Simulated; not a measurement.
# V_N in GaN (F-43m), charge +3

One charge state (+3) of a vacancy in GaN (F-43m), run in a cell of 54 host atoms with 1 N taken out.

Program: an electronic-structure code. Level of theory: plane-wave PAW DFT, r2SCAN; relaxation and single points of a defect supercell at fixed charge in a uniform background. Results are calculated unless marked as measured.

### Step 1. The starting structure

The cell holds 53 atoms: 27 Ga and 26 N. Its edges and angles: a = 9.399 Å, b = 9.399 Å, c = 9.399 Å, α = 60.0°, β = 60.0°, γ = 60.0°. It derives from GaN (space group F-43m). Nearest the centre at fractional (0.417, 0.417, 0.417): Ga28 at 1.92 Å, Ga32 at 1.92 Å, Ga44 at 1.92 Å, Ga27 at 1.92 Å, N33 at 3.13 Å, N45 at 3.13 Å, N24 at 3.13 Å, N16 at 3.13 Å. The cell carries charge +3.

Coordinates:

```xyz
53
Lattice="0.0000 6.6461 6.6461 6.6461 0.0000 6.6461 6.6461 6.6461 0.0000" Properties=species:S:1:pos:R:3 pbc="T T T"
Ga    0.0000    0.0000    0.0000
N     1.1077    1.1077    1.1077
Ga    2.2154    2.2154    0.0000
N     3.3230    3.3230    1.1077
Ga    4.4307    4.4307    0.0000
N     5.5384    5.5384    1.1077
Ga    2.2154    0.0000    2.2154
N     3.3230    1.1077    3.3230
Ga    4.4307    2.2154    2.2154
N     5.5384    3.3230    3.3230
Ga    6.6461    4.4307    2.2154
N     7.7538    5.5384    3.3230
Ga    4.4307    0.0000    4.4307
N     5.5384    1.1077    5.5384
Ga    6.6461    2.2154    4.4307
N     7.7538    3.3230    5.5384
Ga    8.8614    4.4307    4.4307
N     9.9691    5.5384    5.5384
Ga    0.0000    2.2154    2.2154
N     1.1077    3.3230    3.3230
Ga    2.2154    4.4307    2.2154
N     3.3230    5.5384    3.3230
Ga    4.4307    6.6461    2.2154
N     5.5384    7.7538    3.3230
Ga    2.2154    2.2154    4.4307
N     3.3230    3.3230    5.5384
Ga    4.4307    4.4307    4.4307
Ga    6.6461    6.6461    4.4307
N     7.7538    7.7538    5.5384
Ga    4.4307    2.2154    6.6461
N     5.5384    3.3230    7.7538
Ga    6.6461    4.4307    6.6461
N     7.7538    5.5384    7.7538
Ga    8.8614    6.6461    6.6461
N     9.9691    7.7538    7.7538
Ga    0.0000    4.4307    4.4307
N     1.1077    5.5384    5.5384
Ga    2.2154    6.6461    4.4307
N     3.3230    7.7538    5.5384
Ga    4.4307    8.8614    4.4307
N     5.5384    9.9691    5.5384
Ga    2.2154    4.4307    6.6461
N     3.3230    5.5384    7.7538
Ga    4.4307    6.6461    6.6461
N     5.5384    7.7538    7.7538
Ga    6.6461    8.8614    6.6461
N     7.7538    9.9691    7.7538
Ga    4.4307    4.4307    8.8614
N     5.5384    5.5384    9.9691
Ga    6.6461    6.6461    8.8614
N     7.7538    7.7538    9.9691
Ga    8.8614    8.8614    8.8614
N     9.9691    9.9691    9.9691
```

Screening for the image-charge correction: ε∞ = 6.00, ε0 = 10.56, computed on the host (DFPT, PBEsol, on the r2SCAN cell), and a cell off the functional's own equilibrium shifts the ionic part.

The relaxed host is scaled by −1.5 % along all axes; the dielectric constants are those of the unstrained host.

The cell's shortest repeat is 9.4 Å.

### Step 2. Relaxation, r2SCAN

Each atom starts 0.05 Å or so off its site in a random direction: a symmetric start keeps its symmetry, and would miss off-centre moves and Jahn–Teller distortions. Forces are taken on a 2×2×2 shifted mesh. The cell holds 3 electrons fewer than the neutral one, with a uniform background that keeps it neutral on the whole.

File qp3.relax/input.yaml:

```yaml
crystal:
  lattice:
    - [0.0, 2.21536049, 2.21536049]
    - [2.21536049, 0.0, 2.21536049]
    - [2.21536049, 2.21536049, 0.0]
  atoms:
    - { symbol: Ga, position: [0.0, 0.0, 0.0] }
    - { symbol: "N", position: [0.25, 0.25, 0.25] }
  supercell: [3, 3, 3]
  defects: [{ vacancy: 27 }]
total_charge: 3
basis:
  ecutwfc: 500
  xc_grid: 2
hamiltonian:
  xc: r2scan
  pseudopotentials: { kind: paw, paw: { folder: soft_1 } }
kpoints:
  mp_grid: { grid: [2, 2, 2], shift: [0.5, 0.5, 0.5] }
scf:
  occupations: { method: fixed }
  max_iter: 80
output:
  forces: true
  charged_corrections: { epsilon: 6.0, static_epsilon: 10.56 }
relax:
  f_tol: 0.02
  max_steps: 80
  random_displacement: { amplitude: 0.05, seed: 5497 }
checkpoint:
  write: "../qp3.relax.run"
  compress: false
  write_wavefunctions: true
  write_every: 100000
```

Started as:

```bash
$ dft run input.yaml --threads 8 --pin off --max-ram 15073MiB --backend cpu --events-out ev --progress --plain --runs-dir out
```

Numbers of over 12 decimals in the logs are rounded to 6 here.

The log of the run:

```text
[... repeated set-up lines and file paths are left out, and long positions are rounded to six places ...]
Engine: dft, aarch64-unknown-linux-gnu
Pseudopotentials: kind: paw
Pseudopotential: Ga, paw, valence charge 13, recommended cutoff 500 eV (meta_gga), soft_1/Ga.paw
Pseudopotential: N, paw, valence charge 5, recommended cutoff 500 eV (meta_gga), soft_1/N.paw
Functional definition: r2SCAN
  parameter k0 = 0.174
  parameter k1 = 0.065
  parameter a1 = 4.9479
  exchange = r2scan_x(k0 = k0, k1 = k1, a1 = a1)
  correlation = r2scan_c
Crystal: 53 atoms, lattice volume = 587.120 Å³
Basis set: ecut = 500 eV, 15009 PW (Γ), exchange–correlation on 144×144×144 points (8 copies of the dense FFT grid, shifted against one another)
Bands: 292, of which v1, the nominal top of the filled ones, is band 239 counted from 1 (238 counted from 0)
Symmetry: 1 space group operations
k-points: 4 of 8 (time reversal used)
Non-local potential: Ga, projectors of the file, l = 0: 2, l = 1: 2, l = 2: 3, l = 3: 1
Non-local potential: N, projectors of the file, l = 0: 2, l = 1: 2, l = 2: 1
PAW form: soft (Blöchl's): semilocal exchange-correlation on the pseudo side does not see the compensation charge
PAW frozen core: Ga, regenerated for the run's functional (the file was generated under x = pbe(κ = 0.804, μ = 0.219515), c = pbe(β = 0.066725))
PAW frozen core: N, regenerated for the run's functional (the file was generated under x = pbe(κ = 0.804, μ = 0.219515), c = pbe(β = 0.066725))
PAW one-centre angular grid: Ga, 590 points (default); XC on 160 Gauss nodes
PAW one-centre angular grid: N, 302 points (default); XC on 160 Gauss nodes
Initial density: superposition of atomic densities (chi_scale 0.1, normalization cell, long waves kept (reshape's long-wave potential 0.22 eV rms))
Initial wavefunctions: pseudopotential atomic-orbital guess
Functional: x = r2scan, c = r2scan; τ floored in thin density (d = 2e-4 eV/Å³)
SCF iter   1: F=—  HF=-112423.541846 eV  |F-HF|=—  |Δ(HF+E_count)|=         —  Δρ=1.39e-1  dr2=8.61e1  dr2_τ=8.06e0  ethr=3.10e-3  ⟨swp⟩=4.0  Hψ=3070  notcnv=0  defer=191
preconditioner: auto → Resta (q_TF=auto, 2.636 Å⁻¹)  ε∞=4.3  [insulator: Δε(μ)=0.284 eV  Ē_g=18.437 eV  n_scr=168 (ndim 8)  ℏωp=33.5 eV  f_vac=0.000  ε∞_Penn≈4.3]
SCF iter   2: F=—  HF=-112403.402138 eV  |F-HF|=—  |Δ(HF+E_count)|=    2.01e1  Δρ=5.73e-2  dr2=1.16e1  dr2_τ=1.30e0  ethr=3.10e-3  ⟨swp⟩=3.0  Hψ=2253  notcnv=0  defer=204
SCF iter   3: F=—  HF=-112403.400943 eV  |F-HF|=—  |Δ(HF+E_count)|=   1.19e-3  Δρ=2.44e-2  dr2=3.11e0  dr2_τ=1.92e-1  ethr=2.42e-3  ⟨swp⟩=2.0  Hψ=1291  notcnv=0  defer=197
SCF iter   4: F=—  HF=-112403.220264 eV  |F-HF|=—  |Δ(HF+E_count)|=   1.81e-1  Δρ=1.02e-2  dr2=9.88e-1  dr2_τ=9.00e-2  ethr=6.52e-4  ⟨swp⟩=2.0  Hψ=1862  notcnv=0  defer=204
SCF iter   5: F=—  HF=-112403.136080 eV  |F-HF|=—  |Δ(HF+E_count)|=   8.42e-2  Δρ=4.90e-3  dr2=1.40e-1  dr2_τ=5.31e-3  ethr=2.07e-4  ⟨swp⟩=2.0  Hψ=1284  notcnv=0  defer=204
SCF iter   6: F=—  HF=-112403.176815 eV  |F-HF|=—  |Δ(HF+E_count)|=   4.07e-2  Δρ=4.02e-3  dr2=1.68e-1  dr2_τ=8.51e-3  ethr=2.94e-5  ⟨swp⟩=3.0  Hψ=2032  notcnv=0  defer=204
SCF iter   7: F=—  HF=-112403.158879 eV  |F-HF|=—  |Δ(HF+E_count)|=   1.79e-2  Δρ=1.01e-3  dr2=8.25e-3  dr2_τ=2.66e-4  ethr=2.94e-5  ⟨swp⟩=2.0  Hψ=1837  notcnv=0  defer=204
SCF iter   8: F=—  HF=-112403.158361 eV  |F-HF|=—  |Δ(HF+E_count)|=   5.18e-4  Δρ=3.26e-4  dr2=6.74e-4  dr2_τ=5.72e-5  ethr=1.73e-6  ⟨swp⟩=2.2  Hψ=1418  notcnv=0  defer=204
SCF iter   9: F=—  HF=-112403.158536 eV  |F-HF|=—  |Δ(HF+E_count)|=   1.75e-4  Δρ=1.80e-4  dr2=2.64e-4  dr2_τ=1.99e-5  ethr=1.41e-7  ⟨swp⟩=2.0  Hψ=1909  notcnv=0  defer=204
SCF iter  10: F=—  HF=-112403.158525 eV  |F-HF|=—  |Δ(HF+E_count)|=   1.04e-5  Δρ=5.76e-5  dr2=2.50e-5  dr2_τ=2.61e-6  ethr=5.52e-8  ⟨swp⟩=2.0  Hψ=1230  notcnv=0  defer=204
SCF iter  11: F=-112403.158524 eV  HF=-112403.158525 eV  |F-HF|=1.86e-6  |Δ(HF+E_count)|=   2.87e-7  Δρ=2.27e-5  dr2=3.76e-6  dr2_τ=2.84e-7  ethr=2.09e-9  ⟨swp⟩=3.0  Hψ=3096  notcnv=0
SCF 1 converged in 11 iterations: F = -112403.158524 eV  dr2 = 3.76e-6
  greatest PAW one-centre occupation: 0.994 electrons in one spin orbital (limit 2), on the Ga atom at site 16 (counted from 0), in its partial waves of l = 2
relax step   1: F+E_penalty+E_count = -112403.15852352 eV  Δ(F+E_penalty+E_count) = +0.000e0 eV  max|allowed force component| = 1.759e0 eV/Å  Δτ_max = 0.0000 Å  (11 SCF iters, dr2 threshold 1.00e-5 eV, accepted)
[... the SCF cycles and remarks between the steps are left out from here to the last step ...]
relax step   2: F+E_penalty+E_count = -112404.20713591 eV  Δ(F+E_penalty+E_count) = -1.049e0 eV  max|allowed force component| = 1.162e0 eV/Å  Δτ_max = 0.0651 Å  (8 SCF iters, dr2 threshold 1.00e-4 eV, accepted)
relax step   3: F+E_penalty+E_count = -112405.19753695 eV  Δ(F+E_penalty+E_count) = -9.904e-1 eV  max|allowed force component| = 6.807e-1 eV/Å  Δτ_max = 0.2000 Å  (12 SCF iters, dr2 threshold 8.44e-5 eV, accepted)
relax step   4: F+E_penalty+E_count = -112405.32891842 eV  Δ(F+E_penalty+E_count) = -1.314e-1 eV  max|allowed force component| = 6.352e-1 eV/Å  Δτ_max = 0.1953 Å  (6 SCF iters, dr2 threshold 1.00e-4 eV, accepted)
relax step   5: F+E_penalty+E_count = -112405.47024366 eV  Δ(F+E_penalty+E_count) = -1.413e-1 eV  max|allowed force component| = 1.387e-1 eV/Å  Δτ_max = 0.0565 Å  (5 SCF iters, dr2 threshold 1.00e-4 eV, accepted)
relax step   6: F+E_penalty+E_count = -112405.48687369 eV  Δ(F+E_penalty+E_count) = -1.663e-2 eV  max|allowed force component| = 3.547e-2 eV/Å  Δτ_max = 0.0301 Å  (7 SCF iters, dr2 threshold 1.20e-6 eV, accepted)
SCF iter   1: F=—  HF=-112405.487170 eV  |F-HF|=—  |Δ(HF+E_count)|=         —  Δρ=3.29e-4  dr2=2.77e-4  dr2_τ=2.38e-4  ethr=7.92e-7  ⟨swp⟩=4.0  Hψ=2648  notcnv=0  defer=204
SCF iter   2: F=—  HF=-112405.487297 eV  |F-HF|=—  |Δ(HF+E_count)|=   1.27e-4  Δρ=1.61e-4  dr2=4.88e-5  dr2_τ=9.52e-7  ethr=5.78e-8  ⟨swp⟩=2.0  Hψ=2214  notcnv=0  defer=197
SCF iter   3: F=—  HF=-112405.487268 eV  |F-HF|=—  |Δ(HF+E_count)|=   2.94e-5  Δρ=2.57e-5  dr2=3.13e-6  dr2_τ=3.83e-7  ethr=1.02e-8  ⟨swp⟩=2.0  Hψ=1928  notcnv=0  defer=189
SCF iter   4: F=—  HF=-112405.487269 eV  |F-HF|=—  |Δ(HF+E_count)|=   1.41e-6  Δρ=9.55e-6  dr2=5.20e-7  dr2_τ=7.43e-8  ethr=6.55e-10  ⟨swp⟩=2.0  Hψ=1935  notcnv=0  defer=189
SCF iter   5: F=—  HF=-112405.487269 eV  |F-HF|=—  |Δ(HF+E_count)|=   1.92e-7  Δρ=3.71e-6  dr2=1.18e-7  dr2_τ=4.11e-9  ethr=2.09e-11  ⟨swp⟩=4.0  Hψ=3704  notcnv=0
SCF iter   6: F=-112405.487269 eV  HF=-112405.487269 eV  |F-HF|=1.46e-8  |Δ(HF+E_count)|=   1.50e-9  Δρ=1.57e-6  dr2=1.76e-8  dr2_τ=4.75e-10  ethr=2.09e-11  ⟨swp⟩=3.0  Hψ=3096  notcnv=0
SCF 7 converged in 6 iterations: F = -112405.487269 eV  dr2 = 1.76e-8
relax step   7: F+E_penalty+E_count = -112405.48726919 eV  Δ(F+E_penalty+E_count) = -3.955e-4 eV  max|allowed force component| = 1.830e-2 eV/Å  Δτ_max = 0.0026 Å  (6 SCF iters, accepted)
NSCF: frozen V_eff on 4 k-points
the band table was solved once a step of the walk had ended and its energy, with any forces and stress, was formed, with the checks that follow a solve (4535 applications of the Hamiltonian). They found nothing against the state; [...]
iter 1 solved again at ethr=3.69e-12 eV; its pass at ethr=3.10e-3 eV (dr2=1.77e-8 eV) is discarded
SCF iter   1: F=—  HF=-112405.487269 eV  |F-HF|=—  |Δ(HF+E_count)|=         —  Δρ=1.57e-6  dr2=1.76e-8  dr2_τ=4.75e-10  ethr=3.69e-12  ⟨swp⟩=2.0  Hψ=4179  notcnv=0
SCF iter   2: F=-112405.487269 eV  HF=-112405.487269 eV  |F-HF|=5.09e-10  |Δ(HF+E_count)|=   3.96e-9  Δρ=8.10e-7  dr2=5.60e-9  dr2_τ=1.20e-10  ethr=3.68e-12  ⟨swp⟩=3.0  Hψ=3095  notcnv=0
SCF 8 converged in 2 iterations: F = -112405.487269 eV  dr2 = 5.60e-9
NSCF: frozen V_eff on 4 k-points
the band table was solved once a step of the walk had ended and its energy, with any forces and stress, was formed, with the checks that follow a solve (3487 applications of the Hamiltonian). They found nothing against the state; [...]
SCF converged after 2 iterations
Free energy (F): -112405.487269 eV
Harris-Foulkes:  -112405.487269 eV  (|F-HF|=5.09e-10)
Internal energy: -112405.487269 eV  (E = F + TS)
E sigma→0 (E₀):  -112405.487269 eV
Fermi energy:    9.909215 eV
--- Per-component energies (eV) ---
  E_band       = -206.448810
  E_kinetic    = 6375.771747
  E_local      = -38327.544520  (includes V_loc(G=0)·N_el)
  E_nonlocal   = -1472.864141
  E_hartree    = 24432.349807
  E_xc         = -3058.966552
  E_vxc        = -3682.218377  (∫ρ·V_xc dr)
  E_paw        = -57677.024027  (= ΣΔE_a)
  E_vpaw       = -12164.477962  (= ΣTr[D̂ρ^β])
  E_aug_tail   = 0.000357  (compensation charges beyond the density's cutoff)
  E_vtau       = 200.186144  (kinetic-family band-sum trace: ∫τ·v_τ [+ j·A + Jᵃ·Aᵃ] dr)
  E_ewald      = -42658.808492
  E_core_change = -18.401449  (= ΣΔE_core)
  E_smearing   = -0.000000  (= −TS)
  E_closure    = -0.000000  (closes the sum)
  E_deformation_potential = 56.217609  (in the stress; not in F)
  Σ components = -112405.487269   (vs F -112405.487269, Δ=0.00e0)
--- Forces (eV/Å), atoms counted from 1 ---
  atom   1  Ga    -0.00472432     0.00006212    -0.00726782
  atom   2  N      0.01580047     0.00245690    -0.00293390
  [... 9 atoms left out ...]
  atom  12  N      0.00200187    -0.00660262     0.00601830
  [... 3 atoms left out ...]
  atom  16  N     -0.01094905    -0.01110505     0.00290197
  [... 10 atoms left out ...]
  atom  27  Ga     0.01167882     0.00266912     0.00872982
  atom  28  Ga     0.00196447    -0.00520734     0.01009082
  atom  29  N      0.00797527    -0.00556043    -0.00033024
  [... 2 atoms left out ...]
  atom  32  Ga     0.00057119     0.00304218    -0.00385930
  atom  33  N     -0.00651582     0.00019031     0.00648332
  [... 5 atoms left out ...]
  atom  39  N     -0.00215888     0.01107948    -0.01153278
  [... 4 atoms left out ...]
  atom  44  Ga     0.01334093    -0.00776452     0.00229611
  atom  45  N     -0.00274615     0.01125294    -0.00255379
  [... 8 atoms left out ...]
  max |Σ_I F_I| component: 1.25e-3 eV/Å
--- Charged-cell corrections in eV (Makov–Payne, q = +3.000 e, ε = 10.560) ---
  F (periodic)     = -112405.487269  (uncorrected; the corrections below are reported, never added to it)
  E_corr1          = +2.116562  (monopole, q²α_M/2εL)
  F Makov-Payne    = -112403.370707  (F + E_corr1; no measured alignment; for a localised charge, not one spread in a band: unchecked)
  no potential alignment in this run, which stands beside a crystal: run the host's input off dft write-host-input, and read the two finished runs by dft place-levels (neither reads a slab, a wire or a sheet, whose cell leaves a vacuum)
--- Band table (eV) ---
  k-point 0: bands = ["-7.1697", "-6.7198", "-6.5860", "-6.5856", [... 284 left out ...] "19.5002", "19.5218", "19.6722", "19.8752"]
  k-point 1: bands = ["-6.9922", "-6.8351", "-6.7051", "-6.6496", [... 284 left out ...] "19.3570", "19.4837", "19.5045", "19.9980"]
  [... further k-points left out ...]
--- Relaxed structure (7 steps of the walk, 7 accepted, 0 SCFs on fresh bases) ---
  F+E_penalty+E_count = -112405.48726919 eV   max|allowed force component| = 1.830e-2 eV/Å
  atoms:
    - { symbol: Ga, position: [-0.000353, -0.000693, -0.000429] }
    - { symbol: N, position: [0.083506, 0.083091, 0.083344] }
    [... 9 atoms left out ...]
    - { symbol: N, position: [0.082653, 0.418355, 0.747411] }
    [... 3 atoms left out ...]
    - { symbol: N, position: [0.082627, 0.747076, 0.418726] }
    [... 10 atoms left out ...]
    - { symbol: Ga, position: [0.319849, 0.319300, 0.319619] }
    - { symbol: Ga, position: [0.319803, 0.319353, 0.708197] }
    - { symbol: N, position: [0.418859, 0.418363, 0.747331] }
    [... 2 atoms left out ...]
    - { symbol: Ga, position: [0.319801, 0.707876, 0.319646] }
    - { symbol: N, position: [0.418770, 0.747068, 0.418700] }
    [... 5 atoms left out ...]
    - { symbol: N, position: [0.747440, 0.082251, 0.418655] }
    [... 4 atoms left out ...]
    - { symbol: Ga, position: [0.708395, 0.319289, 0.319640] }
    - { symbol: N, position: [0.747469, 0.418405, 0.418638] }
    [... 8 atoms left out ...]
```

It took 3.9 min on 8 threads of Arm Neoverse V1, shared host; peak memory 5.1 GiB.

Relaxation path:

```
step  energy less that of the first step (eV)  largest force component (eV/Å)
   1                                   0.0000                          1.7588
   2                                  -1.0486                          1.1623
   3                                  -2.0390                          0.6807
   4                                  -2.1704                          0.6352
   5                                  -2.3117                          0.1387
   6                                  -2.3283                          0.0355
   7                                  -2.3287                          0.0183
```

The atoms that moved most (Å, from the sites as typed, ahead of the random displacement, the mean shift of all atoms taken out):

```
atom      dx      dy      dz  length
Ga44  -0.184   0.184   0.183   0.318
Ga27  -0.184  -0.183  -0.184   0.318
Ga28   0.183   0.183  -0.183   0.318
Ga32   0.183  -0.184   0.183   0.317
Ga23   0.002  -0.002  -0.032   0.032
Ga30   0.003  -0.032  -0.002   0.032
Ga34   0.032  -0.002  -0.002   0.032
Ga15  -0.002  -0.032   0.002   0.032
```

The largest force component ends at 0.0183 eV/Å, within the tolerance of 0.02 eV/Å. The energy fell by 2.33 eV, counted from the randomly displaced start.

The atoms nearest to the centre after the run:

```
atom  distance (Å)
Ga32         2.235
Ga27         2.235
Ga28         2.237
Ga44         2.239
 N10         3.121
 N16         3.123
 N26         3.123
 N31         3.123
 N12         3.124
 N22         3.124
 N33         3.125
 N43         3.125
 N24         3.126
 N39         3.126
 N29         3.126
 N45         3.127
```

(Part 1 of 2 ends here.)

[Logs are printed without paths, hosts, clocks, repeated set-up lines and the standing remarks that a program may print on its own settings, such as how far it seeks lower states.]

[Hosts, paths, dates, database ids (printed as entryN), source tags and the programs' standing remarks are cut or masked in the printed files.]

[A defect's name tells the site on which it was built; relaxed atoms can leave that site.]

[For some hosts the program warned that the k-mesh of the response run may be too coarse for force constants and the static dielectric constant; such warnings are not shown here.]
